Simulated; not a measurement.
# La_Ga (−1) in a 72-atom cell of GaN (P6_3mc)

How does the lattice of GaN (P6_3mc) respond to La_Ga at charge −1, and which states lie at the filling edge? The model is a cell of 72 host atoms with 1 Ga taken out and 1 La put in.

Calculated with an electronic-structure code; plane-wave PAW DFT, r2SCAN; relaxation and single points of a defect supercell at fixed charge in a uniform background.

**1. The structure**

The cell holds 72 atoms: 35 Ga, 36 N and 1 La. Cell: a = 9.550 Å, b = 9.550 Å, c = 10.368 Å, α = 90.0°, β = 90.0°, γ = 120.0°. It derives from GaN (space group P6_3mc). Nearest the centre at fractional (0.444, 0.556, 0.500): La34 at 0.00 Å, N11 at 1.95 Å, N43 at 1.95 Å, N35 at 1.95 Å, N40 at 1.95 Å, Ga9 at 3.18 Å, Ga13 at 3.18 Å, Ga41 at 3.18 Å. The cell carries charge −1.

Coordinates:

```xyz
72
Lattice="9.5498 0.0000 0.0000 -4.7749 8.2704 0.0000 0.0000 0.0000 10.3677" Properties=species:S:1:pos:R:3 pbc="T T T"
Ga    1.5916    0.9189    2.5873
Ga    0.0000    1.8379    5.1792
N     1.5916    0.9189    4.5405
N     0.0000    1.8379    1.9486
Ga    1.5916    0.9189    7.7711
Ga    0.0000    1.8379   10.3630
N     1.5916    0.9189    9.7243
N     0.0000    1.8379    7.1324
Ga    0.0000    3.6757    2.5873
Ga   -1.5916    4.5947    5.1792
N     0.0000    3.6757    4.5405
N    -1.5916    4.5947    1.9486
Ga    0.0000    3.6757    7.7711
Ga   -1.5916    4.5947   10.3630
N     0.0000    3.6757    9.7243
N    -1.5916    4.5947    7.1324
Ga   -1.5916    6.4325    2.5873
Ga   -3.1833    7.3515    5.1792
N    -1.5916    6.4325    4.5405
N    -3.1833    7.3515    1.9486
Ga   -1.5916    6.4325    7.7711
Ga   -3.1833    7.3515   10.3630
N    -1.5916    6.4325    9.7243
N    -3.1833    7.3515    7.1324
Ga    4.7749    0.9189    2.5873
Ga    3.1833    1.8379    5.1792
N     4.7749    0.9189    4.5405
N     3.1833    1.8379    1.9486
Ga    4.7749    0.9189    7.7711
Ga    3.1833    1.8379   10.3630
N     4.7749    0.9189    9.7243
N     3.1833    1.8379    7.1324
Ga    3.1833    3.6757    2.5873
La    1.5916    4.5947    5.1792
N     3.1833    3.6757    4.5405
N     1.5916    4.5947    1.9486
Ga    3.1833    3.6757    7.7711
Ga    1.5916    4.5947   10.3630
N     3.1833    3.6757    9.7243
N     1.5916    4.5947    7.1324
Ga    1.5916    6.4325    2.5873
Ga    0.0000    7.3515    5.1792
N     1.5916    6.4325    4.5405
N     0.0000    7.3515    1.9486
Ga    1.5916    6.4325    7.7711
Ga    0.0000    7.3515   10.3630
N     1.5916    6.4325    9.7243
N     0.0000    7.3515    7.1324
Ga    7.9582    0.9189    2.5873
Ga    6.3665    1.8379    5.1792
N     7.9582    0.9189    4.5405
N     6.3665    1.8379    1.9486
Ga    7.9582    0.9189    7.7711
Ga    6.3665    1.8379   10.3630
N     7.9582    0.9189    9.7243
N     6.3665    1.8379    7.1324
Ga    6.3665    3.6757    2.5873
Ga    4.7749    4.5947    5.1792
N     6.3665    3.6757    4.5405
N     4.7749    4.5947    1.9486
Ga    6.3665    3.6757    7.7711
Ga    4.7749    4.5947   10.3630
N     6.3665    3.6757    9.7243
N     4.7749    4.5947    7.1324
Ga    4.7749    6.4325    2.5873
Ga    3.1833    7.3515    5.1792
N     4.7749    6.4325    4.5405
N     3.1833    7.3515    1.9486
Ga    4.7749    6.4325    7.7711
Ga    3.1833    7.3515   10.3630
N     4.7749    6.4325    9.7243
N     3.1833    7.3515    7.1324
```

The host's dielectric constants go in as inputs: (5.83, 5.83, 6.02) for the electrons alone, (10.10, 10.10, 11.19) with the ions, computed on the host (DFPT, PBEsol, on the r2SCAN cell), and a cell off the functional's own equilibrium shifts the ionic part.

The cell's shortest repeat is 9.5 Å.

The total moment is held at 1 μB.

**2. Relaxing the atoms, r2SCAN**

Each atom starts 0.05 Å or so off its site in a random direction: a symmetric start keeps its symmetry, and would miss off-centre moves and Jahn–Teller distortions. Forces are taken at one point at (¼, ¼, ¼). The cell holds 1 electron more than the neutral one, with a uniform background that keeps it neutral on the whole. The electron count is odd, so at least one spin is unpaired; this run locks the moment at 1 μB.

qm1_M1.relax/input.yaml reads:

```yaml
crystal:
  lattice:
    - [3.18327254, 0.0, 0.0]
    - [-1.59163627, 2.75679489, 0.0]
    - [0.0, 0.0, 5.18383161]
  atoms:
    - { symbol: Ga, position: [0.66666667, 0.33333333, 0.49910624] }
    - { symbol: Ga, position: [0.33333333, 0.66666667, 0.99910624] }
    - { symbol: "N", position: [0.66666667, 0.33333333, 0.87589376] }
    - { symbol: "N", position: [0.33333333, 0.66666667, 0.37589376] }
  supercell: [3, 3, 2]
  defects: [{ substitution: { at: 33, symbol: La } }]
total_charge: -1
basis:
  ecutwfc: 500
  xc_grid: 2
hamiltonian:
  xc: r2scan
  pseudopotentials: { kind: paw, paw: { folder: soft_1 } }
kpoints:
  mp_grid: { grid: [1, 1, 1], shift: [0.25, 0.25, 0.25] }
magnetization:
  spin_polarized: true
  initial_magnetization: 1
  spin_locking: { lock_magnetization: hard }
scf:
  occupations: { method: fixed }
  max_iter: 100
output:
  forces: true
  charged_corrections: { epsilon: [5.83, 5.83, 6.02], static_epsilon: [10.1, 10.1, 11.19] }
relax:
  f_tol: 0.02
  max_steps: 80
  random_displacement: { amplitude: 0.05, seed: 7898 }
checkpoint:
  write: "../qm1_M1.relax.run"
  compress: false
  write_wavefunctions: true
  write_every: 100000
```

The run is started by

```bash
dft run input.yaml --threads 4 --pin off --max-ram 15073MiB --backend cpu --events-out ev --progress --plain --runs-dir out
```

Numbers of over 12 decimals in the logs are rounded to 6 here.

Output:

```text
[... repeated set-up lines and file paths are left out, and long positions are rounded to six places ...]
Warning: This run holds its total moment fixed (magnetization.spin_locking.lock_magnetization: hard) and mixes its density by anderson or broyden (scf.mixing.algorithm, typed or taken by auto). [...]
Engine: dft, aarch64-unknown-linux-gnu
Pseudopotentials: kind: paw
Pseudopotential: Ga, paw, valence charge 13, recommended cutoff 500 eV (meta_gga), soft_1/Ga.paw
Pseudopotential: N, paw, valence charge 5, recommended cutoff 500 eV (meta_gga), soft_1/N.paw
Pseudopotential: La, paw, valence charge 11, recommended cutoff 500 eV (meta_gga), soft_1/La.paw
Functional definition: r2SCAN
  parameter k0 = 0.174
  parameter k1 = 0.065
  parameter a1 = 4.9479
  exchange = r2scan_x(k0 = k0, k1 = k1, a1 = a1)
  correlation = r2scan_c
Crystal: 72 atoms, lattice volume = 818.845 Å³
Basis set: ecut = 500 eV, 20899 PW (Γ), exchange–correlation on 144×144×160 points (8 copies of the dense FFT grid, shifted against one another)
Bands: 396, of which v1, the nominal top of the filled ones, is band 324 counted from 1 (323 counted from 0)
Symmetry: 1 space group operations
k-points: 1
Non-local potential: Ga, projectors of the file, l = 0: 2, l = 1: 2, l = 2: 3, l = 3: 1
Non-local potential: N, projectors of the file, l = 0: 2, l = 1: 2, l = 2: 1
Non-local potential: La, projectors of the file, l = 0: 3, l = 1: 2, l = 2: 2, l = 3: 3
PAW form: soft (Blöchl's): semilocal exchange-correlation on the pseudo side does not see the compensation charge
PAW frozen core: Ga, regenerated for the run's functional (the file was generated under x = pbe(κ = 0.804, μ = 0.219515), c = pbe(β = 0.066725))
PAW frozen core: N, regenerated for the run's functional (the file was generated under x = pbe(κ = 0.804, μ = 0.219515), c = pbe(β = 0.066725))
PAW frozen core: La, regenerated for the run's functional (the file was generated under x = pbe(κ = 0.804, μ = 0.219515), c = pbe(β = 0.066725))
PAW one-centre angular grid: Ga, 590 points (default); XC on 160 Gauss nodes
PAW one-centre angular grid: N, 302 points (default); XC on 160 Gauss nodes
PAW one-centre angular grid: La, 974 points (default); XC on 160 Gauss nodes
Initial density: superposition of atomic densities (chi_scale 0.1, normalization cell, long waves kept (reshape's long-wave potential 0.19 eV rms))
Starting moments: Σ|m| = 1 μB on 72 of 72 sites
Initial wavefunctions: pseudopotential atomic-orbital guess
Functional: x = r2scan, c = r2scan; τ floored in thin density (d = 2e-4 eV/Å³)
SCF iter   1: F=—  HF=-152828.746100 eV  |F-HF|=—  |Δ(HF+E_count)|=         —  Δρ=6.08e-2 (↑6.08e-2 ↓5.76e-2)  dr2=1.39e2  dr2_τ=2.90e0  dr2_m=7.32e-1  M=1.000 μB ∫|m|=1.079 μB  β_m=1.20  ethr=3.10e-3  ⟨swp⟩=4.0  Hψ=2107  notcnv=0  defer=132
preconditioner: auto → Resta (q_TF=auto, 2.623 Å⁻¹)  ε∞=4.8  [insulator: Δε(μ)=0.014 eV  Ē_g=16.947 eV  n_scr=236 (ndim 8)  ℏωp=33.0 eV  f_vac=0.000  ε∞_Penn≈4.8]
spin=Collinear: Resta preconditioning applied to the charge; magnetization (m = ρ↑ − ρ↓) channel mixes plain (no charge-response kernel on spin).
SCF iter   2: F=—  HF=-152807.242755 eV  |F-HF|=—  |Δ(HF+E_count)|=    2.15e1  Δρ=3.89e-2 (↑3.89e-2 ↓3.77e-2)  dr2=4.26e1  dr2_τ=1.89e-1  dr2_m=7.94e-1  M=1.000 μB ∫|m|=1.077 μB  β_m=1.20  ethr=3.10e-3  ⟨swp⟩=3.0  Hψ=1532  notcnv=0  defer=135  κ⁻¹=1.0e0(r=1)
SCF iter   3: F=—  HF=-152803.158788 eV  |F-HF|=—  |Δ(HF+E_count)|=    4.08e0  Δρ=2.17e-2 (↑2.03e-2 ↓2.17e-2)  dr2=8.85e0  dr2_τ=8.26e-2  dr2_m=4.60e-1  M=1.000 μB ∫|m|=1.235 μB  β_m=1.20  ethr=3.10e-3  ⟨swp⟩=2.5  Hψ=1523  notcnv=0  defer=140  κ⁻¹=2.0e-1(r=2)
SCF iter   4: F=—  HF=-152803.848433 eV  |F-HF|=—  |Δ(HF+E_count)|=   6.90e-1  Δρ=1.19e-2 (↑1.19e-2 ↓1.18e-2)  dr2=2.56e0  dr2_τ=2.90e-2  dr2_m=5.31e-3  M=1.000 μB ∫|m|=1.172 μB  β_m=1.20  ethr=1.37e-3  ⟨swp⟩=2.0  Hψ=1522  notcnv=0  defer=135  κ⁻¹=2.2e-2(r=3)
SCF iter   5: F=—  HF=-152803.854448 eV  |F-HF|=—  |Δ(HF+E_count)|=   6.01e-3  Δρ=5.63e-3 (↑5.63e-3 ↓5.63e-3)  dr2=6.66e-1  dr2_τ=7.39e-3  dr2_m=1.96e-3  M=1.000 μB ∫|m|=1.114 μB  β_m=1.20  ethr=3.96e-4  ⟨swp⟩=2.5  Hψ=1310  notcnv=0  defer=141  κ⁻¹=6.0e-3(r=4)
SCF iter   6: F=—  HF=-152803.846418 eV  |F-HF|=—  |Δ(HF+E_count)|=   8.03e-3  Δρ=1.80e-3 (↑1.80e-3 ↓1.80e-3)  dr2=7.61e-2  dr2_τ=5.18e-4  dr2_m=1.48e-3  M=1.000 μB ∫|m|=1.115 μB  β_m=1.20  ethr=1.03e-4  ⟨swp⟩=2.0  Hψ=1309  notcnv=0  defer=141  κ⁻¹=4.8e-4(r=5)
SCF iter   7: F=—  HF=-152803.870325 eV  |F-HF|=—  |Δ(HF+E_count)|=   2.39e-2  Δρ=1.25e-3 (↑1.25e-3 ↓1.22e-3)  dr2=2.79e-2  dr2_τ=1.82e-4  dr2_m=6.46e-5  M=1.000 μB ∫|m|=1.118 μB  β_m=1.20  ethr=1.18e-5  ⟨swp⟩=2.5  Hψ=1310  notcnv=0  defer=141  κ⁻¹=1.6e-4(r=6)
SCF iter   8: F=—  HF=-152803.885667 eV  |F-HF|=—  |Δ(HF+E_count)|=   1.53e-2  Δρ=5.54e-4 (↑5.45e-4 ↓5.54e-4)  dr2=5.08e-3  dr2_τ=3.22e-5  dr2_m=8.47e-5  M=1.000 μB ∫|m|=1.120 μB  β_m=1.20  ethr=4.32e-6  ⟨swp⟩=3.0  Hψ=1311  notcnv=0  defer=141  κ⁻¹=2.2e-5(r=7)
SCF iter   9: F=—  HF=-152803.887382 eV  |F-HF|=—  |Δ(HF+E_count)|=   1.71e-3  Δρ=2.12e-4 (↑2.12e-4 ↓1.78e-4)  dr2=8.07e-4  dr2_τ=4.02e-6  dr2_m=2.39e-5  M=1.000 μB ∫|m|=1.116 μB  β_m=1.20  ethr=7.85e-7  ⟨swp⟩=2.0  Hψ=1443  notcnv=0  defer=141  κ⁻¹=7.3e-6(r=8)
SCF iter  10: F=—  HF=-152803.887384 eV  |F-HF|=—  |Δ(HF+E_count)|=   2.48e-6  Δρ=8.88e-5 (↑8.82e-5 ↓8.88e-5)  dr2=1.93e-4  dr2_τ=1.03e-6  dr2_m=2.06e-6  M=1.000 μB ∫|m|=1.116 μB  β_m=1.20  ethr=1.25e-7  ⟨swp⟩=2.0  Hψ=1308  notcnv=0  defer=141  κ⁻¹=4.1e-6(r=8)
SCF iter  11: F=—  HF=-152803.887499 eV  |F-HF|=—  |Δ(HF+E_count)|=   1.15e-4  Δρ=3.73e-5 (↑3.63e-5 ↓3.73e-5)  dr2=2.26e-5  dr2_τ=2.35e-7  dr2_m=6.45e-7  M=1.000 μB ∫|m|=1.116 μB  β_m=1.20  ethr=2.99e-8  ⟨swp⟩=2.0  Hψ=1305  notcnv=0  defer=141  κ⁻¹=4.9e-6(r=8)
SCF iter  12: F=—  HF=-152803.887536 eV  |F-HF|=—  |Δ(HF+E_count)|=   3.65e-5  Δρ=2.56e-5 (↑2.56e-5 ↓2.50e-5)  dr2=9.72e-6  dr2_τ=8.79e-8  dr2_m=5.90e-8  M=1.000 μB ∫|m|=1.116 μB  β_m=1.20  ethr=1.55e-9  ⟨swp⟩=4.0  Hψ=2524  notcnv=0  κ⁻¹=2.1e-6(r=8)
SCF iter  13: F=-152803.887555 eV  HF=-152803.887552 eV  |F-HF|=2.63e-6  |Δ(HF+E_count)|=   1.67e-5  Δρ=1.39e-5 (↑1.35e-5 ↓1.39e-5)  dr2=2.88e-6  dr2_τ=2.47e-8  dr2_m=5.18e-8  M=1.000 μB ∫|m|=1.116 μB  ethr=1.50e-9  ⟨swp⟩=4.0  Hψ=2311  notcnv=0
SCF 1 converged in 13 iterations: F = -152803.887555 eV  dr2 = 2.88e-6
  greatest PAW one-centre occupation: 0.994 electrons in one spin orbital (limit 2), on the Ga atom at site 17 (counted from 0), in its partial waves of l = 2
[...]
SCF iter   3: F=—  HF=-152811.707824 eV  |F-HF|=—  |Δ(HF+E_count)|=   2.90e-5  Δρ=8.57e-5 (↑8.32e-5 ↓8.57e-5)  dr2=1.01e-4  dr2_τ=6.10e-7  dr2_m=2.71e-8  M=1.000 μB ∫|m|=1.110 μB  β_m=1.20  ethr=5.57e-8  ⟨swp⟩=2.0  Hψ=1235  notcnv=0  defer=134  κ⁻¹=1.7e-1(r=2)
SCF iter   4: F=—  HF=-152811.707830 eV  |F-HF|=—  |Δ(HF+E_count)|=   5.22e-6  Δρ=2.40e-5 (↑2.40e-5 ↓2.33e-5)  dr2=1.82e-5  dr2_τ=1.04e-7  dr2_m=6.10e-9  M=1.000 μB ∫|m|=1.110 μB  β_m=1.20  ethr=1.57e-8  ⟨swp⟩=2.0  Hψ=1235  notcnv=0  defer=134  κ⁻¹=1.1e-2(r=3)
SCF iter   5: F=—  HF=-152811.708350 eV  |F-HF|=—  |Δ(HF+E_count)|=   5.21e-4  Δρ=1.15e-5 (↑1.15e-5 ↓1.05e-5)  dr2=4.01e-6  dr2_τ=1.29e-8  dr2_m=8.72e-9  M=1.000 μB ∫|m|=1.110 μB  β_m=1.20  ethr=2.81e-9  ⟨swp⟩=2.0  Hψ=1299  notcnv=0  defer=134  κ⁻¹=1.9e-3(r=4)
SCF iter   6: F=—  HF=-152811.708351 eV  |F-HF|=—  |Δ(HF+E_count)|=   3.58e-7  Δρ=7.88e-6 (↑6.96e-6 ↓7.88e-6)  dr2=1.46e-6  dr2_τ=4.95e-9  dr2_m=4.44e-9  M=1.000 μB ∫|m|=1.110 μB  β_m=1.20  ethr=6.21e-10  ⟨swp⟩=2.0  Hψ=1235  notcnv=0  defer=134  κ⁻¹=6.2e-4(r=5)
SCF iter   7: F=—  HF=-152811.708351 eV  |F-HF|=—  |Δ(HF+E_count)|=   1.47e-7  Δρ=1.56e-6 (↑1.51e-6 ↓1.56e-6)  dr2=5.00e-8  dr2_τ=3.53e-10  dr2_m=3.83e-9  M=1.000 μB ∫|m|=1.110 μB  β_m=1.20  ethr=1.55e-11  ⟨swp⟩=2.0  Hψ=2752  notcnv=0  κ⁻¹=8.5e-5(r=6)
SCF iter   8: F=-152811.708351 eV  HF=-152811.708351 eV  |F-HF|=5.77e-8  |Δ(HF+E_count)|=   4.20e-8  Δρ=1.11e-6 (↑1.11e-6 ↓1.05e-6)  dr2=2.47e-8  dr2_τ=1.68e-10  dr2_m=6.78e-11  M=1.000 μB ∫|m|=1.110 μB  ethr=7.73e-12  ⟨swp⟩=3.0  Hψ=1697  notcnv=0
SCF 6 converged in 8 iterations: F = -152811.708351 eV  dr2 = 2.47e-8
relax step   6: F+E_penalty+E_count = -152811.70835080 eV  Δ(F+E_penalty+E_count) = -1.108e-3 eV  max|allowed force component| = 6.118e-3 eV/Å  Δτ_max = 0.0050 Å  (8 SCF iters, accepted)
NSCF: frozen V_eff on 1 k-points
the band table was solved once a step of the walk had ended and its energy, with any forces and stress, was formed, with the checks that follow a solve (3053 applications of the Hamiltonian). They found nothing against the state; [...]
iter 1 solved again at ethr=3.82e-12 eV; its pass at ethr=3.10e-3 eV (dr2=2.47e-8 eV) is discarded
SCF iter   1: F=—  HF=-152811.708351 eV  |F-HF|=—  |Δ(HF+E_count)|=         —  Δρ=1.11e-6 (↑1.11e-6 ↓1.05e-6)  dr2=2.47e-8  dr2_τ=1.68e-10  dr2_m=6.71e-11  M=1.000 μB ∫|m|=1.110 μB  β_m=1.20  ethr=3.82e-12  ⟨swp⟩=2.0  Hψ=2648  notcnv=0
SCF iter   2: F=-152811.708351 eV  HF=-152811.708351 eV  |F-HF|=3.19e-8  |Δ(HF+E_count)|=   3.12e-8  Δρ=8.63e-7 (↑8.50e-7 ↓8.63e-7)  dr2=1.53e-8  dr2_τ=9.72e-11  dr2_m=3.82e-12  M=1.000 μB ∫|m|=1.110 μB  ethr=3.81e-12  ⟨swp⟩=2.0  Hψ=1447  notcnv=0
SCF 7 converged in 2 iterations: F = -152811.708351 eV  dr2 = 1.53e-8
NSCF: frozen V_eff on 1 k-points
the band table was solved once a step of the walk had ended and its energy, with any forces and stress, was formed, with the checks that follow a solve (2200 applications of the Hamiltonian). They found nothing against the state; [...]
SCF converged after 2 iterations
Stability not checked: this state was not tested for a lower state beside it, because the mixer in use, unlike msr1, does not test its closes by its own steps (another_mixer; see scf.mixing.algorithm and scf.lower_state_search)
Magnetization: 1.0000 μB (324.0000 up, 323.0000 down)
Absolute magnetization: 1.0763 μB (∫|ρ↑−ρ↓|, with the PAW one-centre terms)
Spin contamination: 0.0004 ħ² per cell (⟨S²⟩ above its minimum at these occupations)
Per-site moments (μB) at R_I (Å): [(0.00147391, 0.799320), (0.00252759, 0.784055), (0.021336, 0.804494), [... 69 left out ...]
Free energy (F): -152811.708351 eV
Harris-Foulkes:  -152811.708351 eV  (|F-HF|=3.19e-8)
Internal energy: -152811.708351 eV  (E = F + TS)
E sigma→0 (E₀):  -152811.708351 eV
Fermi energy:    13.536338 (↑ 13.536338, ↓ 9.878096) eV
--- Per-component energies (eV) ---
  E_band       = -354.393495
  E_kinetic    = 8783.776584
  E_local      = -50247.059783  (includes V_loc(G=0)·N_el)
  E_nonlocal   = -1733.086943
  E_hartree    = 31824.301563
  E_xc         = -4274.058255
  E_vxc        = -5177.727408  (∫ρ·V_xc dr)
  E_paw        = -80515.918962  (= ΣΔE_a)
  E_vpaw       = -15910.898015  (= ΣTr[D̂ρ^β])
  E_aug_tail   = 0.000862  (compensation charges beyond the density's cutoff)
  E_vtau       = 281.998561  (kinetic-family band-sum trace: ∫τ·v_τ [+ j·A + Jᵃ·Aᵃ] dr)
  E_ewald      = -56625.810018
  E_core_change = -23.853397  (= ΣΔE_core)
  E_smearing   = -0.000000  (= −TS)
  E_closure    = -0.000000  (closes the sum)
  E_deformation_potential = -18.569232  (in the stress; not in F)
  Σ components = -152811.708351   (vs F -152811.708351, Δ=0.00e0)
--- Forces (eV/Å), atoms counted from 1 ---
  atom   1  Ga     0.00029469     0.00062752    -0.00249727
  atom   2  Ga     0.00124606     0.00252565     0.00025361
  [... 6 atoms left out ...]
  atom   9  Ga     0.00386638     0.00185215    -0.00090024
  [... 1 atom left out ...]
  atom  11  N     -0.00109298    -0.00086801     0.00140857
  [... 1 atom left out ...]
  atom  13  Ga    -0.00012248    -0.00024888    -0.00260694
  [... 19 atoms left out ...]
  atom  33  Ga    -0.00277970     0.00017515    -0.00321084
  atom  34  La     0.00092008    -0.00020055    -0.00027601
  atom  35  N     -0.00020878    -0.00071016    -0.00069685
  [... 4 atoms left out ...]
  atom  40  N     -0.00166580    -0.00027880    -0.00178247
  atom  41  Ga    -0.00067738    -0.00327426    -0.00253275
  [... 1 atom left out ...]
  atom  43  N     -0.00096083     0.00020827    -0.00029165
  [... 1 atom left out ...]
  atom  45  Ga    -0.00022392    -0.00007344    -0.00093434
  [... 27 atoms left out ...]
  max |Σ_I F_I| component: 6.98e-4 eV/Å
--- Charged-cell corrections in eV (Makov–Payne, q = -1.000 e, ε = [10.100, 10.100, 11.190]) ---
  F (periodic)     = -152811.708351  (uncorrected; the corrections below are reported, never added to it)
  E_corr1          = +0.209877  (monopole, q²α_M/2ε̄L, of the cell on which ε is isotropic)
  F Makov-Payne    = -152811.498474  (F + E_corr1; no measured alignment; for a localised charge, not one spread in a band: unchecked)
  no potential alignment in this run, which stands beside a crystal: run the host's input off dft write-host-input, and read the two finished runs by dft place-levels (neither reads a slab, a wire or a sheet, whose cell leaves a vacuum)
--- Band table (eV) ---
  k-point 0 ↑: bands = ["-20.8889", "-6.9739", "-6.8798", "-6.8389", [... 388 left out ...] "18.6355", "18.6739", "18.7157", "18.7326"]
  k-point 0 ↓: bands = ["-20.8665", "-6.9536", "-6.8598", "-6.8201", [... 388 left out ...] "18.6717", "18.7083", "18.7523", "18.7665"]
--- Relaxed structure (6 steps of the walk, 6 accepted, 0 SCFs on fresh bases) ---
  F+E_penalty+E_count = -152811.70835080 eV   max|allowed force component| = 6.118e-3 eV/Å
  atoms:
    - { symbol: Ga, position: [0.221665, 0.110953, 0.248933] }
    - { symbol: Ga, position: [0.104863, 0.218939, 0.498302] }
    [... 6 atoms left out ...]
    - { symbol: Ga, position: [0.214869, 0.441482, 0.242724] }
    [... 1 atom left out ...]
    - { symbol: N, position: [0.187087, 0.428000, 0.424596] }
    [... 1 atom left out ...]
    - { symbol: Ga, position: [0.217586, 0.443019, 0.759502] }
    [... 19 atoms left out ...]
    - { symbol: Ga, position: [0.559165, 0.440928, 0.242560] }
    - { symbol: La, position: [0.444466, 0.554102, 0.502296] }
    - { symbol: N, position: [0.573596, 0.426679, 0.424722] }
    [... 4 atoms left out ...]
    - { symbol: N, position: [0.444073, 0.556196, 0.724675] }
    - { symbol: Ga, position: [0.558438, 0.784777, 0.243066] }
    [... 1 atom left out ...]
    - { symbol: N, position: [0.571978, 0.812596, 0.425060] }
    [... 1 atom left out ...]
    - { symbol: Ga, position: [0.556972, 0.782541, 0.759418] }
    [... 27 atoms left out ...]
```

The job ended after 8.2 min (4 threads of Arm Neoverse V1, shared host; peak memory 5 GiB; 33 min of CPU time).

Relaxation path:

```csv
step,energy less that of the first step (eV),largest force component (eV/Å)
1,0.0000,10.7941
2,-6.0021,3.8066
3,-7.7738,0.4270
4,-7.8143,0.2202
5,-7.8197,0.0641
6,-7.8208,0.0061
```

The atoms that moved most (Å, from the sites as typed, ahead of the random displacement, the mean shift of all atoms taken out):

```
atom      dx      dy      dz  length
 N40  -0.001   0.002   0.383   0.383
 N35   0.263  -0.150  -0.135   0.332
 N11  -0.251  -0.139  -0.136   0.318
 N43  -0.003   0.285  -0.132   0.314
Ga13  -0.031  -0.015   0.105   0.111
Ga45  -0.003   0.036   0.104   0.111
Ga37   0.030  -0.018   0.104   0.110
Ga33   0.057  -0.032  -0.070   0.096
```

The largest force component ends at 0.0061 eV/Å, within the tolerance of 0.02 eV/Å. The energy fell by 7.82 eV, counted from the randomly displaced start.

Neighbours of La34 at the end:

```
atom  distance (Å)
 N35         2.269
 N11         2.276
 N43         2.283
 N40         2.306
 N36         3.211
Ga26         3.216
 Ga2         3.222
Ga58         3.225
Ga10         3.237
Ga66         3.237
Ga42         3.243
Ga37         3.247
Ga13         3.261
Ga45         3.267
```

[end of part 1 of 2]

[Logs are printed without paths, hosts, clocks, repeated set-up lines and the standing remarks that a program may print on its own settings, such as how far it seeks lower states.]

[Hosts, paths, dates, database ids (printed as entryN), source tags and the programs' standing remarks are cut or masked in the printed files.]

[A defect's name tells the site on which it was built; relaxed atoms can leave that site.]

[For some hosts the program warned that the k-mesh of the response run may be too coarse for force constants and the static dielectric constant; such warnings are not shown here.]
